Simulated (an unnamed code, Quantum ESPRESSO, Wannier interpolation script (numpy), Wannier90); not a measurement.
# Berry curvature and Hall response of FeCo, part 2 of 3

Wanted: a Wannier model of FeCo with spin–orbit coupling, checked against the run, and its Hall response.

Quantum ESPRESSO and Wannier90; PBE, plane waves, spinors with spin–orbit coupling; Wannier interpolation.

So far. Step 2 (The state with spin–orbit coupling): The run ends ferromagnetic, in the typed pattern.

## (7) Check of the interpolation

Level of this step: PBE plane-wave DFT on spinors with spin-orbit coupling, PseudoDojo norm-conserving fully relativistic potentials; Wannier interpolation (Wannier90).

Before any sum the model is held against the path.

w.win reads:

```
(the same file with)
geninterp = true
```

Launch:

```console
> OMP_NUM_THREADS=1 postw90.x w > geninterp.out
```

The log of the run:

```text
[excerpt: banners, tables of k-points and intermediate centres left out]
                                    SYSTEM
                                    ------
                              Lattice Vectors (Ang)
                    a_1     2.857000   0.000000   0.000000
                    a_2     0.000000   2.857000   0.000000
                    a_3     0.000000   0.000000   2.857000
                   Unit Cell Volume:      23.32012  (Ang^3)
                        Reciprocal-Space Vectors (Ang^-1)
                    b_1     2.199225   0.000000   0.000000
                    b_2     0.000000   2.199225   0.000000
                    b_3     0.000000   0.000000   2.199225
 *----------------------------------------------------------------------------*
 |   Site       Fractional Coordinate          Cartesian Coordinate (Ang)     |
 +----------------------------------------------------------------------------+
 | fe   1   0.50000   0.50000   0.50000   |    1.42850   1.42850   1.42850    |
 | co   1   0.00000   0.00000   0.00000   |    0.00000   0.00000   0.00000    |
 *----------------------------------------------------------------------------*
 *-------------------------------- POSTW90 -----------------------------------*
 |  Number of Wannier Functions               :                36             |
 |  Number of electrons per state             :                 1             |
 |  Scissor shift applied to conduction bands :             0.000             |
 |  Number of valence bands                   :       not defined             |
 |  Fermi energy (eV)                         :             0.000             |
 |  Output verbosity (1=low, 5=high)          :                 1             |
 |  Timing Level (1=low, 5=high)              :                 1             |
[... cut ...]
 |  Global interpolation k-points defined     :                 F             |
 *----------------------------------------------------------------------------*
 *----------------------------------------------------------------------------*
 *------------------------Generic Band Interpolation--------------------------*
 |  Compute Properties at given k-points      :                 T             |
 |  Calculate band gradients                  :                 F             |
 |  Write data into a single file             :                 T             |
 *----------------------------------------------------------------------------*
 *---------------------------------- K-MESH ----------------------------------*
 +----------------------------------------------------------------------------+
 |                    Distance to Nearest-Neighbour Shells                    |
 |                    ------------------------------------                    |
 |          Shell             Distance (Ang^-1)          Multiplicity         |
 |          -----             -----------------          ------------         |
 +----------------------------------------------------------------------------+
 | The b-vectors are chosen automatically                                     |
 | The following shells are used:                       1                     |
 +----------------------------------------------------------------------------+
 |                        Shell   # Nearest-Neighbours                        |
 |                        -----   --------------------                        |
 |                          1               6                                 |
 +----------------------------------------------------------------------------+
 | Completeness relation is fully satisfied [Eq. (B1), PRB 56, 12847 (1997)]  |
 +----------------------------------------------------------------------------+
 |                  b_k Vectors (Ang^-1) and Weights (Ang^2)                  |
 |                  ----------------------------------------                  |
 |            No.         b_k(x)      b_k(y)      b_k(z)        w_b           |
 |            ---        --------------------------------     --------        |
 +----------------------------------------------------------------------------+
 |                           b_k Directions (Ang^-1)                          |
 |                           -----------------------                          |
 |            No.           x           y           z                         |
 |            ---        --------------------------------                     |
 +----------------------------------------------------------------------------+
 Reading restart information from file w.chk :
 written on   at 01:11:00 ... done
 *---------------------------------------------------------------------------*
 |                      Generic Band Interpolation routines                  |
 *---------------------------------------------------------------------------*
 |                                All done.                                  |
 *---------------------------------------------------------------------------*
 *===========================================================================*
 *===========================================================================*
 All done: postw90 exiting
```

Wannier model against the run's bands. The electronic bands at the labelled points (eV, zero at the Fermi level; # counts the bands kept):

| point | #14 | #15 | #16 | #17 | #18 | #19 | #20 | #21 |
| --- | --- | --- | --- | --- | --- | --- | --- | --- |
| Γ | -1.12 | -1.11 | -1.06 | -1.02 | 0.82 | 0.82 | 1.51 | 1.55 |
| halfway | -1.39 | -1.21 | -1.17 | -0.84 | 0.19 | 0.56 | 0.61 | 1.03 |
| X | -1.19 | -1.12 | -1.12 | -0.98 | -0.86 | -0.38 | -0.28 | -0.25 |
| halfway | -1.61 | -1.30 | -1.27 | -0.66 | -0.53 | 0.21 | 0.25 | 1.14 |
| M | -0.83 | -0.33 | -0.33 | -0.31 | -0.31 | 0.50 | 0.56 | 0.83 |
| halfway | -1.73 | -1.46 | -0.98 | -0.93 | 0.05 | 0.39 | 0.51 | 0.90 |
| Γ | -1.12 | -1.11 | -1.06 | -1.02 | 0.82 | 0.82 | 1.51 | 1.55 |
| halfway | -1.96 | -1.67 | -1.65 | -1.04 | 0.72 | 0.76 | 0.93 | 0.94 |
| R | -2.00 | -1.97 | -1.97 | 0.61 | 0.61 | 1.58 | 1.58 | 8.59 |
| halfway | -1.85 | -1.79 | -1.75 | 0.45 | 0.66 | 0.71 | 1.04 | 1.11 |
| X | -1.19 | -1.12 | -1.12 | -0.98 | -0.86 | -0.38 | -0.28 | -0.25 |

The same for DFT:

| point | #14 | #15 | #16 | #17 | #18 | #19 | #20 | #21 |
| --- | --- | --- | --- | --- | --- | --- | --- | --- |
| Γ | -1.12 | -1.11 | -1.06 | -1.02 | 0.82 | 0.82 | 1.51 | 1.55 |
| X | -1.19 | -1.12 | -1.12 | -1.00 | -0.87 | -0.38 | -0.28 | -0.25 |
| M | -0.83 | -0.31 | -0.31 | -0.29 | -0.29 | 0.51 | 0.56 | 0.83 |
| Γ | -1.12 | -1.11 | -1.06 | -1.02 | 0.82 | 0.82 | 1.51 | 1.55 |
| R | -2.01 | -1.98 | -1.98 | 0.61 | 0.61 | 1.58 | 1.58 | 7.38 |
| X | -1.19 | -1.12 | -1.12 | -1.00 | -0.87 | -0.38 | -0.28 | -0.25 |

This step gave:

```yaml
miss_along_the_path_near_the_fermi_energy_r_m_s: 0.0083 eV
miss_along_the_path_near_the_fermi_energy_largest: 0.085 eV
```

## (8) Hall conductivity by postw90

postw90 sums the same curvature point by point at zero temperature, here on a coarse mesh as a check of size and sign.

w.win reads:

```
(the same file with)
berry = true
berry_task = ahc
berry_kmesh = 25 25 25
berry_curv_adpt_kmesh = 3
berry_curv_adpt_kmesh_thresh = 100
fermi_energy_min = 17.4146
fermi_energy_max = 19.4146
fermi_energy_step = 0.1
```

Launch:

```console
> OMP_NUM_THREADS=1 mpirun -n 8 postw90.x w > ahc.out
```

The log of the run:

```text
[excerpt: banners, tables of k-points and intermediate centres left out]
                                    SYSTEM
                                    ------
                              Lattice Vectors (Ang)
                    a_1     2.857000   0.000000   0.000000
                    a_2     0.000000   2.857000   0.000000
                    a_3     0.000000   0.000000   2.857000
                   Unit Cell Volume:      23.32012  (Ang^3)
                        Reciprocal-Space Vectors (Ang^-1)
                    b_1     2.199225   0.000000   0.000000
                    b_2     0.000000   2.199225   0.000000
                    b_3     0.000000   0.000000   2.199225
 *----------------------------------------------------------------------------*
 |   Site       Fractional Coordinate          Cartesian Coordinate (Ang)     |
 +----------------------------------------------------------------------------+
 | fe   1   0.50000   0.50000   0.50000   |    1.42850   1.42850   1.42850    |
 | co   1   0.00000   0.00000   0.00000   |    0.00000   0.00000   0.00000    |
 *----------------------------------------------------------------------------*
 *-------------------------------- POSTW90 -----------------------------------*
 |  Number of Wannier Functions               :                36             |
 |  Number of electrons per state             :                 1             |
 |  Scissor shift applied to conduction bands :             0.000             |
 |  Number of valence bands                   :       not defined             |
 |  Fermi energy     :      21 steps from   17.415 to   19.415 eV             |
 |  Output verbosity (1=low, 5=high)          :                 1             |
 |  Timing Level (1=low, 5=high)              :                 1             |
[... cut ...]
 ==========   -95.9604   -95.9604   -95.9604
 Fermi energy (ev):   18.4146
  Points triggering refinement:   12( 0.08%)
 AHC (S/cm)       x          y          z
 ==========  -140.0686  -140.0686  -140.0686
 Fermi energy (ev):   18.5146
  Points triggering refinement:    0( 0.00%)
 AHC (S/cm)       x          y          z
 ==========  -134.0152  -134.0152  -134.0152
 Fermi energy (ev):   18.6146
  Points triggering refinement:   42( 0.27%)
 AHC (S/cm)       x          y          z
 ==========   149.2312   149.2312   149.2312
 Fermi energy (ev):   18.7146
  Points triggering refinement:   18( 0.12%)
 AHC (S/cm)       x          y          z
 ==========   -14.2104   -14.2104   -14.2104
 Fermi energy (ev):   18.8146
  Points triggering refinement:   24( 0.15%)
 AHC (S/cm)       x          y          z
 ==========  -206.6144  -206.6144  -206.6144
 Fermi energy (ev):   18.9146
  Points triggering refinement:  126( 0.81%)
 AHC (S/cm)       x          y          z
 ==========  -384.4889  -384.4889  -384.4889
 Fermi energy (ev):   19.0146
  Points triggering refinement:   30( 0.19%)
 AHC (S/cm)       x          y          z
 ==========  -192.9765  -192.9765  -192.9765
 Fermi energy (ev):   19.1146
  Points triggering refinement:    0( 0.00%)
 AHC (S/cm)       x          y          z
 ==========   121.0844   121.0844   121.0844
 Fermi energy (ev):   19.2146
  Points triggering refinement:  228( 1.46%)
 AHC (S/cm)       x          y          z
 ==========  -299.1736  -299.1736  -299.1736
 Fermi energy (ev):   19.3146
  Points triggering refinement:   96( 0.61%)
 AHC (S/cm)       x          y          z
 ==========   266.0612   266.0612   266.0612
 Fermi energy (ev):   19.4146
  Points triggering refinement:   28( 0.18%)
 AHC (S/cm)       x          y          z
 ==========  -602.4339  -602.4339  -602.4339
 *===========================================================================*
 *===========================================================================*
 All done: postw90 exiting
```

T = 0 K, mesh [25, 25, 25]. Table of anomalous Hall conductivity, yz = zx = xy by shift of the Fermi energy, zero at the Fermi energy typed for the model:

| shift of the Fermi energy (eV) | anomalous Hall conductivity, yz = zx = xy (S/cm) |
| --- | --- |
| -1.000 | -486 |
| -0.900 | -122 |
| -0.800 | -147 |
| -0.700 | -129 |
| -0.600 | -103 |
| -0.500 | -80.3 |
| -0.400 | 120 |
| -0.300 | -64.5 |
| -0.200 | -103 |
| -0.100 | -96 |
| 0.000 | -140 |
| 0.100 | -134 |
| 0.200 | 149 |
| 0.300 | -14.2 |
| 0.400 | -207 |
| 0.500 | -384 |
| 0.600 | -193 |
| 0.700 | 121 |
| 0.800 | -299 |
| 0.900 | 266 |
| 1.000 | -602 |

The scan is centred on the Fermi energy typed for the model. At zero temperature and on this coarse mesh it is a rough check: at zero shift it gives (-140, -140, -140) S/cm, and the dense sum at 300 K, made further on, gives (-142, -142, -142).

[end of part 2 of 3]

[Logs and program files are shortened in this print: banners, set-up blocks, solver, clock and traceback lines can be left out without a mark of their own.]

[Logs are printed without paths, hosts, clocks, repeated set-up lines and the standing remarks that a program may print on its own settings, such as how far it seeks lower states.]

[Hosts, paths, dates, database ids (printed as entryN), source tags and the programs' standing remarks are cut or masked in the printed files.]

[Where a cell is said to come from a database of computed structures, the database is the Materials Project.]

[Lattice constants of own cells that a recipe calls measured were typed without a cited source.]

[This study's Quantum ESPRESSO runs used version 7.5.]
